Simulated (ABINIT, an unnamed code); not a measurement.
# Converging GW for K2NaAlH6 (Fm-3m) in ABINIT, part 2 of 2

Aim: raise bands and screening cutoff together for K2NaAlH6 (Fm-3m) and follow gap.

ABINIT 10.8.3; LDA and many-body steps on it, plane waves. Known limits of the many-body steps: not at the basis limit; coarse k mesh.

So far. Step 3 (Screening, 2×2×2 mesh, 44 bands, screening to 62.6 eV): Local fields lower ε∞ by 12 %. On a Γ-centred mesh this coarse the value itself is usually too large, while a short band sum pulls it down. Step 4 (44 bands, 62.6 eV): The gap on the mesh goes from 2.02 eV to 4.19 eV, a correction of +2.16 eV.

**6. 103 bands, 114.3 eV**

This step: G0W0 on LDA, plane waves, norm-conserving pseudopotentials.

Input file run.abi:

```
acell 3*1.0 Angstrom
rprim 
  0.000000000000 4.014033150000 4.014033150000
  4.014033150000 0.000000000000 4.014033150000
  4.014033150000 4.014033150000 0.000000000000
ntypat 4
znucl 19 11 13 1
natom 10
typat 1 1 2 3 4 4 4 4 4 4
xred 
  0.250000000000 0.250000000000 0.250000000000
  0.750000000000 0.750000000000 0.750000000000
  0.500000000000 0.500000000000 0.500000000000
  0.000000000000 0.000000000000 0.000000000000
  0.219525020000 0.780474980000 0.219525020000
  0.219525020000 0.780474980000 0.780474980000
  0.780474980000 0.219525020000 0.780474980000
  0.780474980000 0.219525020000 0.219525020000
  0.780474980000 0.780474980000 0.219525020000
  0.219525020000 0.219525020000 0.780474980000
pp_dirpath "pseudos"
pseudos "K.upf, Na.upf, Al.upf, H.upf"
ecut 38
ngkpt 2 2 2
nshiftk 1
shiftk 0 0 0
kptopt 1
chksymbreak 0
istwfk *1
occopt 1
irdwfk 1
optdriver 4
nband 103
gwcalctyp 0
ecutsigx 38
symsigma 1
nkptgw 2
kptgw 
  0.5000000000 0.5000000000 0.0000000000
  0.0000000000 0.0000000000 0.0000000000
bdgw 
  17 21
  17 22
ecuteps 4.2
irdscr 1
ppmodel 1
indata_prefix "in"
outdata_prefix "out"
tmpdata_prefix "tmp"
```

Launch:

```
> OMP_NUM_THREADS=1 mpirun -n 4 abinit run.abi > log
```

Numbers of over 12 decimals in the logs are rounded to 6 here.

The log of the run:

```text
.Version 10.8.3 of ABINIT. v10.8.2 released Aug 2026.

 Symmetries : space group Fm -3 m (#225); Bravais cF (face-center cubic)
[... echo of the input left out ...]
== DATASET  1 ==================================================================
-   mpi_nproc: 4, omp_nthreads: 1 (-1 if OMP is not activated)

--- !DatasetInfo
iteration_state: {dtset: 1, }
dimensions: {natom: 10, nkpt: 3, mband: 103, nsppol: 1, nspinor: 1, nspden: 1, mpw: 9841, }
cutoff_energies: {ecut:  38.0, pawecutdg:  -1.0, }
electrons: {nelect:   3.60000000E+01, charge:   0.00000000E+00, occopt:   1.00000000E+00, tsmear:   1.00000000E-02, }

 SIGMA: Calculation of the GW corrections

 Based on a program developped by R.W. Godby, V. Olevano, G. Onida, and L. Reining.
 Incorporated in ABINIT by V. Olevano, G.-M. Rignanese, and M. Torrent.
.Using double precision arithmetic ; gwpc =  8

[... cell and pseudopotentials left out ...]
--------------------------------------------------------------------------------

 ==== K-mesh for the wavefunctions ====
 Number of points in the irreducible wedge :     3
[... list of points left out ...]
 Together with 48 symmetry operations and time-reversal symmetry
 yields     8 points in the full Brillouin Zone.

 ==== Q-mesh for screening function ====
 Number of points in the irreducible wedge :     3
[... list of points left out ...]
 Together with 48 symmetry operations and time-reversal symmetry
 yields     8 points in the full Brillouin Zone.

 vcoul_init : cutoff-mode = AUXILIARY_FUNCTION
 q-points for optical limit:   1
     1)      0.000010    0.000020    0.000030
 setmesh: FFT mesh size selected  =    60x   60x   60
          total number of points  =       216000

 Number of electrons calculated from density =   36.0000; Expected =   36.0000
[...]
number of omega for Sigma on real axis              0
 max omega for Sigma on real axis  [eV]           0.00
 zcut for avoiding poles [eV]                     0.10

 EPSILON^-1 parameters (SCR file):
 dimension of the eps^-1 matrix on file            339
 dimension of the eps^-1 matrix used               339
 number of plane-waves for wavefunctions          9841
 number of bands                                   103
 number of q-points in IBZ                           3
 number of frequencies                               2
 number of real frequencies                          1
 number of imag frequencies                          1

 matrix elements of self-energy operator (all in [eV])

 Perturbative Calculation

--- !SelfEnergy_ee
iteration_state: {dtset: 1, }
kpoint     : [   0.500,    0.500,    0.000, ]
spin       : 1
KS_gap     :    3.228
QP_gap     :    5.541
Delta_QP_KS:    2.313
data: !SigmaeeData |
     Band     E0 <VxcDFT>   SigX SigC(E0)      Z dSigC/dE  Sig(E)    E-E0       E
       17  -0.040 -10.253 -13.342   1.935   0.801  -0.248 -11.178  -0.925  -0.965
       18   1.874 -11.170 -14.166   1.875   0.800  -0.250 -12.067  -0.897   0.978
       19   5.103  -8.263  -3.503  -3.070   0.838  -0.194  -6.846   1.416   6.519
[...]
--- !SelfEnergy_ee
iteration_state: {dtset: 1, }
kpoint     : [   0.000,    0.000,    0.000, ]
spin       : 1
KS_gap     :    2.510
QP_gap     :    4.627
Delta_QP_KS:    2.117
data: !SigmaeeData |
     Band     E0 <VxcDFT>   SigX SigC(E0)      Z dSigC/dE  Sig(E)    E-E0       E
[...]
21   7.209  -8.631  -3.820  -3.238   0.830  -0.205  -7.325   1.306   8.515
       22   7.209  -8.631  -3.820  -3.238   0.830  -0.205  -7.325   1.306   8.515

== END DATASET(S) ==============================================================
================================================================================

 -outvars: echo values of variables after computation  --------
           etotal      0.0000000000E+00
            nband         103
             nkpt           3
          spgroup         225
 [... the other variables as echoed above ...]

 Calculation completed.
```

This step gave:

| Quantity | Value |
| --- | --- |
| G0W0 gap on the points computed | 4.179 eV |
| starting gap on the mesh | 2.023 eV |
| k of the valence top | 0.5, 0.5, 0 |
| k of the conduction bottom | 0, 0, 0 |
| Z at the valence top | 0.8 |
| Z at the conduction bottom | 0.832 |
| least direct G0W0 gap on the computed points | 4.628 eV |

Against G0W0 in ABINIT (2×2×2 mesh, 44 bands, screening to 62.6 eV, Godby-Needs plasmon pole), the gap moves by −0.007 eV.

**7. Screening, 2×2×2 mesh, 228 bands, screening to 176.9 eV**

This step: RPA screening on LDA, plane waves, norm-conserving pseudopotentials.

Edit run.abi of step 6 so:

```diff
@@ -31,17 +31,8 @@
 irdwfk 1
-optdriver 4
-nband 103
-gwcalctyp 0
-ecutsigx 38
-symsigma 1
-nkptgw 2
-kptgw 
-  0.5000000000 0.5000000000 0.0000000000
-  0.0000000000 0.0000000000 0.0000000000
-bdgw 
-  17 21
-  17 22
-ecuteps 4.2
-irdscr 1
-ppmodel 1
+optdriver 3
+nband 228
+ecuteps 6.5
+inclvkb 2
+awtr 1
+symchi 1
 indata_prefix "in"
```

The log of the run:

```text
.Version 10.8.3 of ABINIT. v10.8.2 released Aug 2026.

 Symmetries : space group Fm -3 m (#225); Bravais cF (face-center cubic)
[... echo of the input left out ...]
== DATASET  1 ==================================================================
-   mpi_nproc: 4, omp_nthreads: 1 (-1 if OMP is not activated)

--- !DatasetInfo
iteration_state: {dtset: 1, }
dimensions: {natom: 10, nkpt: 3, mband: 228, nsppol: 1, nspinor: 1, nspden: 1, mpw: 9841, }
cutoff_energies: {ecut:  38.0, pawecutdg:  -1.0, }
[...]
--------------------------------------------------------------------------------
[... chi0 elements left out ...]
 For q-point:  0.000010 0.000020 0.000030
  dielectric constant =   3.7906
  dielectric constant without local fields =   4.3205

  Average fulfillment of the sum rule on Im[epsilon] for q-point    1 :     69.84  [%]
[... wings left out ...]
  q-point number  2        q = ( 0.500000, 0.000000, 0.000000) [r.l.u.]
--------------------------------------------------------------------------------
[... chi0 elements left out ...]
  Average fulfillment of the sum rule on Im[epsilon] for q-point    2 :     72.69  [%]

 [... 1 further q-points ...]
```

This step gave:

- ε∞ with local fields, on this mesh, along the program's q direction: 3.791
- the same without local fields: 4.321
- plasma frequency: 19.59 eV
- plane waves in the screening matrix: 701

**8. 228 bands, 176.9 eV**

This step: G0W0 on LDA, plane waves, norm-conserving pseudopotentials.

Edit run.abi of step 7 so:

```diff
@@ -31,8 +31,17 @@
 irdwfk 1
-optdriver 3
+optdriver 4
 nband 228
+gwcalctyp 0
+ecutsigx 38
+symsigma 1
+nkptgw 2
+kptgw 
+  0.5000000000 0.5000000000 0.0000000000
+  0.0000000000 0.0000000000 0.0000000000
+bdgw 
+  17 21
+  17 22
 ecuteps 6.5
-inclvkb 2
-awtr 1
-symchi 1
+irdscr 1
+ppmodel 1
 indata_prefix "in"
```

The log of the run:

```text
.Version 10.8.3 of ABINIT. v10.8.2 released Aug 2026.

 Symmetries : space group Fm -3 m (#225); Bravais cF (face-center cubic)
[... echo of the input left out ...]
== DATASET  1 ==================================================================
-   mpi_nproc: 4, omp_nthreads: 1 (-1 if OMP is not activated)

--- !DatasetInfo
iteration_state: {dtset: 1, }
dimensions: {natom: 10, nkpt: 3, mband: 228, nsppol: 1, nspinor: 1, nspden: 1, mpw: 9841, }
cutoff_energies: {ecut:  38.0, pawecutdg:  -1.0, }
[...]
Band     E0 <VxcDFT>   SigX SigC(E0)      Z dSigC/dE  Sig(E)    E-E0       E
[...]
21   7.209  -8.631  -3.820  -3.516   0.825  -0.212  -7.563   1.068   8.278
       22   7.209  -8.631  -3.820  -3.516   0.825  -0.212  -7.563   1.068   8.278

== END DATASET(S) ==============================================================
================================================================================

 -outvars: echo values of variables after computation  --------
           etotal      0.0000000000E+00
            nband         228
             nkpt           3
          spgroup         225
 [... the other variables as echoed above ...]

 Calculation completed.
```

Numbers from this step:

* G0W0 gap on the points computed: 4.277 eV
* starting gap on the mesh: 2.023 eV
* k of the valence top: 0.5, 0.5, 0
* k of the conduction bottom: 0, 0, 0
* least direct G0W0 gap on the computed points: 4.702 eV

Against G0W0 in ABINIT (2×2×2 mesh, 103 bands, screening to 114.3 eV, Godby-Needs plasmon pole), the gap moves by +0.098 eV.

**9. The runs together**

| run | mesh | bands | screening cutoff (eV) | DFT gap (eV) | gap on the mesh (eV) | direct (eV) | ε∞ used |
| --- | --- | --- | --- | --- | --- | --- | --- |
| 44 bands, 62.6 eV | 2×2×2 | 44 | 62.6 | 2.023 | 4.186 | 4.661 | 3.75 |
| 103 bands, 114.3 eV | 2×2×2 | 103 | 114.3 | 2.023 | 4.179 | 4.628 | 3.77 |
| 228 bands, 176.9 eV | 2×2×2 | 228 | 176.9 | 2.023 | 4.277 | 4.702 | 3.79 |

**10. Outcome**

| Item | Value |
| --- | --- |
| 44 bands, 62.6 eV | 4.186 eV |
| 103 bands, 114.3 eV | 4.179 eV |
| 228 bands, 176.9 eV | 4.277 eV |
| known limits | not at the basis limit; coarse k mesh |

In words: From the first rung to the last the gap moves by +0.09 eV. The gap turns back along the series, so no limit is drawn from it. In the G0W0 runs levels were corrected at 2 k points alone, so a gap called «on the mesh» is the least over those, and an edge elsewhere would be missed. The 2×2×2 mesh is coarse for this cell, which bears on the long-range parts of exchange and screening.

[Paths, hosts, dates, memory and timing lines, banners, echoed tables and standing remarks are left out of the program output.]

[Logs are printed without paths, hosts, clocks, repeated set-up lines and the standing remarks that a program may print on its own settings, such as how far it seeks lower states.]

[Runs of the session that timed out or met a known fault of the program may be left out.]

[Hosts, paths, dates, database ids (printed as entryN), source tags and the programs' standing remarks are cut or masked in the printed files.]

[G0W0 gaps are taken among the corrected bands and points alone; a level outside them can change the order at an edge.]

[Where the unnamed code stands beside ABINIT at settings called matched, ABINIT's density can come from a denser mesh and the files from another edition; pairs whose starting gaps differed by over 0.03 eV were left out, so agreement reads better than it is.]
